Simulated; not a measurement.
# MgO (Periclase, Fm-3m): modes against uniaxial strain along [001], part 2 of 3

Aim: how do the optical modes of MgO (Periclase, Fm-3m) shift and split under this strain?

DFT LDA, scalar-relativistic, plane waves, PAW; PAW set soft_1.

So far. Step 3 (Tight relaxation): The forces vanish by symmetry and the pressure is -0.010 GPa, within the tolerances set. The cell now holds 9.00 Å³/atom.

The database entry behind the starting cell differs from later determinations by our own check (about 0.1 % long), so it need not match the best structure at ambient conditions.

**4. Modes at rest**

The modes at rest are the reference of the series, and the response to a field gives the dielectric tensor and the Born charges.

input.yaml

```yaml
crystal:
  lattice:
    - [0.0, 2.0803230023, 2.0803230023]
    - [2.0803230023, 0.0, 2.0803230023]
    - [2.0803230023, 2.0803230023, 0.0]
  atoms:
    - { symbol: O, position: [0.5, 0.5, 0.5] }
    - { symbol: Mg, position: [0.0, 0.0, 0.0] }
kpoints:
  mp_grid: { grid: [12, 12, 12] }
hamiltonian:
  xc: lda
  pseudopotentials: { kind: paw, paw: { folder: soft_1 }, xc_functional: pbe }
scf:
  occupations: { method: fixed }
output:
  eigenvalues: true
phonons:
  method: dfpt
  dielectric: true
  rigid_motions: translations
```

On the command line:

```
dft run input.yaml --threads 4 --pin off --max-ram 10240MiB --backend cpu --events-out ev --progress --plain --runs-dir out
```

Numbers of over 12 decimals in the logs are rounded to 6 here.

What it wrote:

```text
[...]
Crystal: 2 atoms, lattice volume = 18.006 Å³
Basis set: ecut = 420 eV, 339 PW (Γ), exchange–correlation on 40×40×40 points (8 copies of the dense FFT grid, shifted against one another)
Bands: 12, of which v1, the nominal top of the filled ones, is band 8 counted from 1 (7 counted from 0)
Symmetry: 48 space group operations
k-points: 163 of 1728 (irreducible under 8 space group operations, time reversal used)
[...]
SCF iter   1: F=—  HF=-2460.106143 eV  |F-HF|=—  |Δ(HF+E_count)|=         —  Δρ=6.81e-2  dr2=4.35e-1  ethr=3.10e-3  ⟨swp⟩=4.5  Hψ=10487  notcnv=0  defer=200
[...]
SCF iter   8: F=-2460.062320 eV  HF=-2460.062320 eV  |F-HF|=2.27e-11  |Δ(HF+E_count)|=  3.53e-10  Δρ=4.63e-7  dr2=2.13e-11  ethr=1.00e-12  ⟨swp⟩=7.1  Hψ=10568  notcnv=0
SCF 1 converged in 8 iterations: F = -2460.062320 eV  dr2 = 2.13e-11
[...]
NSCF: frozen V_eff on 1 k-points
DFPT response loops at Γ: preconditioner auto → none (the input reference at scf.mixing.eps_inf says where Resta's filter doesn't serve); β = 0.50; Broyden in place of MSR1
SCF converged after 8 iterations
Free energy (F): -2460.062320 eV
[...]
Internal energy: -2460.062320 eV  (E = F + TS)
E sigma→0 (E₀):  -2460.062320 eV
Fermi energy:    8.145259 eV
[...]
--- Band table (eV; the first three rows and the last of 163) ---
  k-point 0: bands = [... 4 lower, -9.0479, 8.1453, 8.1453, 8.1453, 13.1742, 23.8869, 23.8869, 23.8869]
  k-point 1: bands = [... 4 lower, -8.9631, 7.6668, 8.0943, 8.0943, 13.6220, 22.9365, 24.0645, 24.0645]
  k-point 2: bands = [... 4 lower, -8.7228, 6.5945, 7.9581, 7.9581, 14.5718, 21.5822, 24.4898, 24.4898]
  k-point 162: bands = [... 4 lower, -7.2430, 5.0450, 5.0450, 6.2762, 19.8489, 19.8489, 20.4674, 23.8945]
--- Phonons (Γ-DFPT): 2 representative perturbations + reference, on 163 of 1728 k-points (Σ response iterations 6) ---
  k mesh reduced under 8 symmetry operations, with k and −k counted as one. Each operation leaves every solved perturbation unchanged. A smaller set is not considered because the run solves the response to a homogeneous field
  ASR residual: 2.349e-4 → 0.000e0 eV/Å²; symmetrization residual: 5.976e-7 eV/Å²
  ASR residual per site (eV/Å²): 2.35e-4 2.10e-4
  Γ frequencies (cm⁻¹): 0.00 0.00 0.00 407.06 407.06 407.06
  ε∞ (high-frequency dielectric tensor):
        3.183035     0.000000     0.000000
        0.000000     3.183035    -0.000000
        0.000000     0.000000     3.183035
  ε⁰ (static dielectric tensor: ions relaxed, cell fixed):
        9.804076    -0.000000     0.000000
       -0.000000     9.804076    -0.000000
        0.000000    -0.000000     9.804076
  ε⁰ − ε∞ (ionic part):
        6.621041    -0.000000     0.000000
       -0.000000     6.621041    -0.000000
        0.000000    -0.000000     6.621041
  softest optical mode at Γ: 407.06 cm⁻¹; the repairs (sum rule, projections) moved no ω² at Γ by more than (2.01 cm⁻¹)²
  Born effective charges Z* (e; rows j = field, columns β = displacement):
    site 0:
        -1.96809    0.00000   -0.00000
         0.00000   -1.96809   -0.00000
         0.00000    0.00000   -1.96809
    site 1:
         1.96809   -0.00000    0.00000
         0.00000    1.96809    0.00000
         0.00000   -0.00000    1.96809
  Z* charge neutrality: 1.164e-5 e pre-enforcement
  k-mesh period / interband length: 35.3 Å / 1.40 Å = 25.24 at k = (0.0000, 0.0000, 0.0000), direct gap 5.029 eV — 14 or more, which is no proof of convergence
  optical modes at Γ without the LO–TO term, one row a degenerate level:
      ω (cm⁻¹)  modes    IR ((D/Å)²/amu)
        407.06      3            27.7864
  optical modes at Γ + LO–TO along q̂ = [1.0000, 0.0000, 0.0000]:
      ω (cm⁻¹)  modes    IR ((D/Å)²/amu)
        407.06      2            18.5243
        714.40      1             9.2621
  optical modes at Γ + LO–TO along q̂ = [0.0000, 1.0000, 0.0000]:
      ω (cm⁻¹)  modes    IR ((D/Å)²/amu)
        407.06      2            18.5243
        714.40      1             9.2621
  optical modes at Γ + LO–TO along q̂ = [0.0000, 0.0000, 1.0000]:
      ω (cm⁻¹)  modes    IR ((D/Å)²/amu)
        407.06      2            18.5243
        714.40      1             9.2621
```

Run time: 3.5 s. Hardware: 4 threads of Arm Neoverse V2, shared host; peak memory 0.37 GiB.

This step gave:

* sum-rule residual before enforcement: 2.35e-4 eV/Å²
* miss of the charge sum rule: 1.16e-5 e
* point group: m-3m
* highest optical mode at the zone centre (no LO-TO term): 407.1 cm⁻¹
* lowest optical zone-centre mode: 407.1 cm⁻¹
* mean high-frequency dielectric constant: 3.183
* largest Born charge (third of the trace): -1.968 e
* mean static dielectric constant: 9.804
* top of the zone-centre spectrum with the field: 714.4 cm⁻¹

Without the LO-TO term. Patterns of degenerate modes are one choice out of their space. The modes at Γ (shares of kinetic energy by element, %):

```csv
mode,frequency (cm⁻¹),symmetry,O %,Mg %
1,0.0,acoustic,40,60
2,0.0,acoustic,40,60
3,0.0,acoustic,40,60
4,407.1,T1u,60,40
5,407.1,T1u,60,40
6,407.1,T1u,60,40
```

Displacements in mode 6 (407.1 cm⁻¹), the largest set to 1:
```
O1   0.00  0.00  1.00
Mg2  0.00  0.00 -0.66
```

Optical modes at the zone centre, without and with the macroscopic field of the longitudinal modes; each column is sorted by frequency, so a row need not hold one and the same mode. Modes with and without the field, by row:

```csv
rank among optical modes,no field (cm⁻¹),"q along (1, 0, 0) (cm⁻¹)"
1,407.1,407.1
2,407.1,407.1
3,407.1,714.4
```

Born charge (rows field, columns displacement) (e), principal values of the symmetric part by kind of site:

```csv
atom,atoms with these values,low,middle,high,mean
O1,1,-1.97,-1.97,-1.97,-1.97
Mg2,1,1.97,1.97,1.97,1.97
```

In full for O1:

```
-1.97  0.00  0.00
 0.00 -1.97  0.00
 0.00  0.00 -1.97
```

High-frequency dielectric tensor:

```
3.18 0.00 0.00
0.00 3.18 0.00
0.00 0.00 3.18
```

Static dielectric tensor (ions relaxed, fixed cell):

```
9.80 0.00 0.00
0.00 9.80 0.00
0.00 0.00 9.80
```

Transverse modes. Lines of the infrared spectrum (strongest = 100):

```csv
position (cm⁻¹),label,relative intensity
407,T1u,100
```

Before it was imposed, the acoustic sum rule was missed by 2.3e-4 eV/Å² and the charge sum rule by 1.2e-5 e. Small misses are needed for a sound result but don't prove that mesh and cutoff are converged. The lowest optical mode is real, 407 cm⁻¹.

**5. Relaxation of a member: uniaxial strain of +4 % along [001]**

The cell takes a uniaxial strain of +4 % along [001]. The strained length and the angles are held, while the rest of the cell and the atoms relax.

input.yaml, the sections that differ from step 4:

```yaml
crystal:
  lattice:
    - [0.0, 2.0669380786, 2.1635359223]
    - [2.0669380786, 0.0, 2.1635359223]
    - [2.0669380786, 2.0669380786, 0.0]
  atoms:
    - { symbol: O, position: [0.5, 0.5, 0.5] }
    - { symbol: Mg, position: [0.0, 0.0, 0.0] }
  conventional_axes: [[-1, 1, 1], [1, -1, 1], [1, 1, -1]]
output:
  forces: true
  stress: true
  eigenvalues: true
relax:
  adjacent_minimum: "off"
  f_tol: 0.001
  max_steps: 60
  cell: { stress_tol: 0.01, fix: [c, angles] }
# kpoints, hamiltonian, scf: as in step 4
# phonons: removed
```

What it wrote:

```text
[...]
Crystal: 2 atoms, lattice volume = 18.486 Å³
Basis set: ecut = 420 eV, 347 PW (Γ)
Bands: 12, of which v1, the nominal top of the filled ones, is band 8 counted from 1 (7 counted from 0)
Symmetry: 16 space group operations
[...]
k-points: 163 of 1728
[...]
k-point 162: bands = [... 4 lower, -7.6590, 3.5752, 6.6154, 6.6154, 17.1395, 17.8127, 20.4804, 27.0955]
--- Relaxed structure (5 steps of the walk, 5 accepted, 2 SCFs on fresh bases) ---
[...]
cell:  # Å, volume = 18.4135 Å³
    - [0.0, 2.062868, 2.1635359223]
    - [2.062868, 0, 2.1635359223]
    - [2.062868, 2.062868, 0]
  atoms:
    - { symbol: O, position: [0.500000, 0.500000, 0.500000] }
    - { symbol: Mg, position: [0, 0, 0] }
[key lines of the parts left out:]
SCF converged after 5 iterations
Free energy (F): -2460.041053 eV
Fermi energy:    7.915916 eV
P = ⅓ Tr σ = -2.9465 GPa (-29.465 kbar)
```

It took 3.6 s on 4 threads; peak memory 0.3 GiB.

The steps of the relaxation:

```csv
step,energy less that of the first step (eV),largest force component (eV/Å),pressure (GPa),volume (Å³)
1,0.0000,0.0000,-3.63,18.49
2,-0.0002,0.0000,-3.39,18.46
3,-0.0004,0.0000,-2.94,18.41
4,-0.0004,0.0000,-2.95,18.42
5*,-0.0002,0.0000,-2.97,18.42
6,-0.0002,0.0000,-2.95,18.41
7*,-0.0002,0.0000,-2.95,18.41
```

Relaxation steps marked * repeat the geometry before them on a plane-wave basis chosen anew for their cell, so energy and pressure can jump there.

The run keeps the 16 symmetry operations that it works with, so distortions that break them were not tested.

```csv
"conventional cell, symmetrised",before,after,change
a (Å),2.923,2.917,-0.2 %
b (Å),2.923,2.917,-0.2 %
c (Å),4.327,4.327,-0.0 %
volume (Å³/atom),9.24,9.21,-0.4 %
```

Final coordinates:

```xyz
2
Lattice="0.0000 2.0629 2.1635 2.0629 0.0000 2.1635 2.0629 2.0629 0.0000" Properties=species:S:1:pos:R:3 pbc="T T T"
O     2.0629    2.0629    2.1635
Mg    0.0000    0.0000    0.0000
```

Numbers from this step:

```
pressure          : -2.947 GPa
gap on the k-mesh : 4.729 eV
volume per atom   : 9.207 Å³
```

The forces vanish by symmetry.

The cell shrank by 0.4 % in volume.

**6. Modes of this member: uniaxial strain of +4 % along [001]**

The zone-centre modes follow for uniaxial strain of +4 % along [001], with the response to a field.

input.yaml, the sections that differ from step 5:

```yaml
crystal:
  lattice:
    - [0.0, 2.062867703, 2.1635359223]
    - [2.062867703, 0.0, 2.1635359223]
    - [2.062867703, 2.062867703, 0.0]
  atoms:
    - { symbol: O, position: [0.5, 0.5, 0.5] }
    - { symbol: Mg, position: [0.0, 0.0, 0.0] }
output:
  eigenvalues: true
phonons:
  method: dfpt
  dielectric: true
  rigid_motions: translations
# kpoints, hamiltonian, scf: as in step 5
# relax: removed
```

What it wrote:

```text
[...]
Crystal: 2 atoms, lattice volume = 18.414 Å³
Basis set: ecut = 420 eV, 347 PW (Γ), exchange–correlation on 40×40×40 points (8 copies of the dense FFT grid, shifted against one another)
Bands: 12, of which v1, the nominal top of the filled ones, is band 8 counted from 1 (7 counted from 0)
Symmetry: 16 space group operations
k-points: 476 of 1728 (irreducible under 2 space group operations, time reversal used)
[...]
SCF iter   1: F=—  HF=-2460.091283 eV  |F-HF|=—  |Δ(HF+E_count)|=         —  Δρ=6.82e-2  dr2=4.48e-1  ethr=3.10e-3  ⟨swp⟩=4.5  Hψ=30588  notcnv=0  defer=602
[...]
SCF iter   8: F=-2460.041055 eV  HF=-2460.041055 eV  |F-HF|=5.00e-12  |Δ(HF+E_count)|=  3.46e-11  Δρ=2.60e-7  dr2=3.84e-12  ethr=1.00e-12  ⟨swp⟩=7.4  Hψ=31775  notcnv=0
SCF 1 converged in 8 iterations: F = -2460.041055 eV  dr2 = 3.84e-12
[...]
SCF converged after 8 iterations
Free energy (F): -2460.041055 eV
[...]
Internal energy: -2460.041055 eV  (E = F + TS)
E sigma→0 (E₀):  -2460.041055 eV
Fermi energy:    7.915916 eV
[...]
--- Band table (eV; the first three rows and the last of 476) ---
  k-point 0: bands = [... 4 lower, -9.2187, 7.8253, 7.8253, 7.9159, 12.6449, 23.1604, 23.6789, 23.6789]
  k-point 1: bands = [... 4 lower, -9.1370, 7.3744, 7.7825, 7.8344, 13.0951, 22.5324, 23.5106, 23.8573]
  k-point 2: bands = [... 4 lower, -8.9056, 6.3211, 7.6685, 7.6826, 14.0471, 21.1923, 23.8363, 24.3072]
  k-point 475: bands = [... 4 lower, -7.6590, 3.5752, 6.6154, 6.6154, 17.1395, 17.8127, 20.4804, 27.0955]
[...]
ASR residual: 1.973e-4 → 0.000e0 eV/Å²; symmetrization residual: 9.271e-7 eV/Å²
  ASR residual per site (eV/Å²): 1.64e-5 1.97e-4
  Γ frequencies (cm⁻¹): 0.00 0.00 0.00 276.50 438.80 438.80
  ε∞ (high-frequency dielectric tensor):
        3.170447     0.000000     0.000000
        0.000000     3.170447     0.000000
        0.000000     0.000000     3.282417
  ε⁰ (static dielectric tensor: ions relaxed, cell fixed):
        8.714875     0.000000     0.000000
        0.000000     8.714875     0.000000
        0.000000     0.000000    17.812509
  ε⁰ − ε∞ (ionic part):
        5.544427     0.000000     0.000000
        0.000000     5.544427     0.000000
        0.000000     0.000000    14.530092
[...]
Born effective charges Z* (e; rows j = field, columns β = displacement):
    site 0:
        -1.96322    0.00000    0.00000
         0.00000   -1.96322   -0.00000
         0.00000    0.00000   -2.00266
    site 1:
         1.96322    0.00000    0.00000
         0.00000    1.96322    0.00000
         0.00000    0.00000    2.00266
  Z* charge neutrality: 9.837e-6 e pre-enforcement
[...]
optical modes at Γ without the LO–TO term, one row a degenerate level:
      ω (cm⁻¹)  modes    IR ((D/Å)²/amu)
        276.50      1             9.5904
        438.80      2            18.4326
  optical modes at Γ + LO–TO along q̂ = [1.0000, 0.0000, 0.0000]:
      ω (cm⁻¹)  modes    IR ((D/Å)²/amu)
        276.50      1             9.5904
        438.80      1             9.2163
        727.50      1             9.2163
  optical modes at Γ + LO–TO along q̂ = [0.0000, 1.0000, 0.0000]:
      ω (cm⁻¹)  modes    IR ((D/Å)²/amu)
        276.50      1             9.5904
        438.80      1             9.2163
        727.50      1             9.2163
  optical modes at Γ + LO–TO along q̂ = [0.0000, 0.0000, 1.0000]:
      ω (cm⁻¹)  modes    IR ((D/Å)²/amu)
        438.80      2            18.4326
        644.11      1             9.5904
```

Wall time 14 s (4 threads); peak memory 0.58 GiB; 50 s of CPU time.

This step gave:

```
sum-rule residual before enforcement                    : 1.97e-4 eV/Å²
miss of the charge sum rule                             : 9.84e-6 e
point group                                             : 4/mmm
highest optical mode at the zone centre (no LO-TO term) : 438.8 cm⁻¹
lowest optical zone-centre mode                         : 276.5 cm⁻¹
mean high-frequency dielectric constant                 : 3.208
largest Born charge (third of the trace)                : -1.976 e
mean static dielectric constant                         : 11.75
top of the zone-centre spectrum with the field          : 727.5 cm⁻¹
```

Without the LO-TO term. Patterns of degenerate modes are one choice out of their space. The modes at Γ (shares of kinetic energy by element, %):

```csv
mode,frequency (cm⁻¹),symmetry,O %,Mg %
1,0.0,acoustic,40,60
2,0.0,acoustic,40,60
3,0.0,acoustic,40,60
4,276.5,A2u,60,40
5,438.8,Eu,60,40
6,438.8,Eu,60,40
```

Displacements in mode 4 (276.5 cm⁻¹), the largest set to 1:
```
O1   0.00  0.00  1.00
Mg2  0.00  0.00 -0.66
```

Displacements in mode 5 (438.8 cm⁻¹), the largest set to 1:
```
O1   0.00  1.00  0.00
Mg2  0.00 -0.66  0.00
```

Transverse modes. Infrared lines, with heights relative to the strongest:

```csv
position (cm⁻¹),label,relative intensity
276,A2u,52
439,Eu,100
```

Without the LO-TO term the lowest optical mode is real, 276 cm⁻¹, and the highest lies at 438.8 cm⁻¹.

**7. A member of the series: uniaxial strain of -4 % along [001]**

The cell takes a uniaxial strain of -4 % along [001]. The strained length and the angles are held, while the rest of the cell and the atoms relax.

input.yaml, the sections that differ from step 6:

```yaml
crystal:
  lattice:
    - [0.0, 2.0955064357, 1.9971100823]
    - [2.0955064357, 0.0, 1.9971100823]
    - [2.0955064357, 2.0955064357, 0.0]
  atoms:
    - { symbol: O, position: [0.5, 0.5, 0.5] }
    - { symbol: Mg, position: [0.0, 0.0, 0.0] }
  conventional_axes: [[-1, 1, 1], [1, -1, 1], [1, 1, -1]]
output:
  forces: true
  stress: true
  eigenvalues: true
relax:
  adjacent_minimum: "off"
  f_tol: 0.001
  max_steps: 60
  cell: { stress_tol: 0.01, fix: [c, angles] }
# kpoints, hamiltonian, scf: as in step 6
# phonons: removed
```

What it wrote:

```text
[...]
Crystal: 2 atoms, lattice volume = 17.539 Å³
Basis set: ecut = 420 eV, 331 PW (Γ)
Bands: 12, of which v1, the nominal top of the filled ones, is band 8 counted from 1 (7 counted from 0)
Symmetry: 16 space group operations
[...]
k-points: 163 of 1728
[...]
k-point 162: bands = [... 4 lower, -7.0091, 4.2168, 6.8128, 6.8128, 17.0468, 18.7261, 22.3711, 27.5379]
--- Relaxed structure (4 steps of the walk, 4 accepted, 2 SCFs on fresh bases) ---
[...]
cell:  # Å, volume = 17.6322 Å³
    - [0.0, 2.101051, 1.9971100823]
    - [2.101051, 0.0, 1.9971100823]
    - [2.101051, 2.101051, 0.0]
  atoms:
    - { symbol: O, position: [0.500000, 0.500000, 0.500000] }
    - { symbol: Mg, position: [0, 0, 0] }
[key lines of the parts left out:]
SCF converged after 5 iterations
Free energy (F): -2460.032331 eV
Fermi energy:    8.449612 eV
P = ⅓ Tr σ = 4.7681 GPa (47.681 kbar)
```

It took 3 s on 4 threads; peak memory 0.29 GiB; 10 s of CPU time.

The steps of the relaxation:

```csv
step,energy less that of the first step (eV),largest force component (eV/Å),pressure (GPa),volume (Å³)
1,0.0000,0.0000,5.68,17.54
2,-0.0001,0.0000,5.37,17.57
3,0.0000,0.0000,4.77,17.63
4*,-0.0003,0.0000,4.80,17.63
5,-0.0003,0.0000,4.77,17.63
6*,-0.0003,0.0000,4.77,17.63
```

Relaxation steps marked * repeat the geometry before them on a plane-wave basis chosen anew for their cell, so energy and pressure can jump there.

Forces are held to the 16 operations that the run works with; a distortion that breaks them can't arise in this run.

```csv
"conventional cell, symmetrised",before,after,change
a (Å),2.963,2.971,+0.3 %
b (Å),2.963,2.971,+0.3 %
c (Å),3.994,3.994,+0.0 %
volume (Å³/atom),8.77,8.82,+0.5 %
```

The relaxed structure:

```xyz
2
Lattice="0.0000 2.1011 1.9971 2.1011 0.0000 1.9971 2.1011 2.1011 0.0000" Properties=species:S:1:pos:R:3 pbc="T T T"
O     2.1011    2.1011    1.9971
Mg    0.0000    0.0000    0.0000
```

Numbers from this step:

| Property | Result |
| --- | --- |
| pressure | 4.768 GPa |
| gap on the k-mesh | 5.185 eV |
| volume per atom | 8.816 Å³ |

The forces vanish by symmetry.

(Part 2 of 3 ends here.)

[Logs are printed without paths, hosts, clocks, repeated set-up lines and the standing remarks that a program may print on its own settings, such as how far it seeks lower states.]

[Hosts, paths, dates, database ids (printed as entryN), source tags and the programs' standing remarks are cut or masked in the printed files.]
